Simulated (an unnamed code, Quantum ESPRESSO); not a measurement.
## TbAl: pressure against V/V0, fitted and tested on a withheld row

System: TbAl, 1 Tb and 1 Al in the cell, space group Pm-3m. Cell as run: a = 3.559, b = 3.559, c = 3.559 Å, angles 90.0, 90.0, 90.0°, 2 atoms.

Method: DFT PBEsol, scalar-relativistic, plane waves, PseudoDojo norm-conserving, 4f in core pseudopotentials (Quantum ESPRESSO 7.5). Settings shared by all rows: cutoff 42 Ry. Spin-orbit coupling is left out, which can matter for the heavy elements here. The 4f electrons are frozen in the core as for a trivalent ion, in files made for PBE, so their moments and any magnetic order are left out. The relaxation ran at 42 Ry, under the 50 Ry recommended for these files; the stress of so short a basis can leave the cell about one per cent too small. The cutoff lies under the value recommended for these files.

No sum rule.

Results; the value marked ? is withheld:

```csv
V/V0 (atoms not relaxed),pressure (GPa)
0.94,4.69
0.97,?
1,-0.13
1.03,-2.07
1.06,-3.74
```

**Question.** Choose a law, fit it, and give the withheld pressure (V/V0 = 0.97 atoms not relaxed).

**Law.** The bulk modulus is B = −dP/d ln V, and it changes with volume, so the pressure is fitted as a parabola in u = ln(V/1). In symbols, P = c0 + c1 u + c2 u², with pressure in GPa.

**Fit.** Least squares on 4 rows gives c0 = -0.12832, c1 = -69.6787 and c2 = 132.335.

```csv
V/V0 (atoms not relaxed),u,computed,fit,computed − fit
0.94,-0.061875,4.69,4.690,0.000
1,0,-0.13,-0.128,-0.002
1.03,0.029559,-2.07,-2.072,0.002
1.06,0.058269,-3.74,-3.739,-0.001
```

At V = 1, where u = 0, the slope gives B = −dP/d ln V = 69.7 GPa. The fit crosses zero pressure at u = -0.00184, V = 0.9982 atoms not relaxed.

**Prediction.** At V/V0 = 0.97 atoms not relaxed, u = -0.030459, so the law predicts 2.117 GPa. The computed value is 2.12 GPa, within one unit of its last digit of the prediction. The row lies between fitted rows, so this is an interpolation.

Measured cost of this study's runs, whether or not they are used above (PBEsol, TbAl, 2 atoms, cutoff 42 Ry), on shared hosts:

| program | run | k-mesh | hardware | runs | wall time |
| --- | --- | --- | --- | --- | --- |
| Quantum ESPRESSO's pw.x | SCF | 6×6×6 | 4 MPI ranks of Arm Neoverse V2 | 1 | 1.7 s |
| Quantum ESPRESSO's pw.x | cell relaxation | 8×8×8 | 4 MPI ranks of Arm Neoverse V2 | 1 | 10 s |
| Quantum ESPRESSO's pw.x | SCF | 8×8×8 | 4 MPI ranks of Arm Neoverse V2 | 11 | 2.7 to 3 s each |
| Quantum ESPRESSO's ph.x | phonons by linear response | 8×8×8 | 4 MPI ranks of Arm Neoverse V2 | 8 | 21 to 23 s each |
| Quantum ESPRESSO's dynmat.x | zone-centre modes, IR and Raman | 8×8×8 | 1 thread of Arm Neoverse V2 | 2 | 0.47 s each |

Each time is that of one step. Some steps read the files of earlier runs, which need not all be listed here.

[Host names and launcher messages were left out of these logs when they were recorded.]

[Logs are printed without paths, hosts, clocks, repeated set-up lines and the standing remarks that a program may print on its own settings, such as how far it seeks lower states.]

[Hosts, paths, dates, database ids (printed as entryN), source tags and the programs' standing remarks are cut or masked in the printed files.]
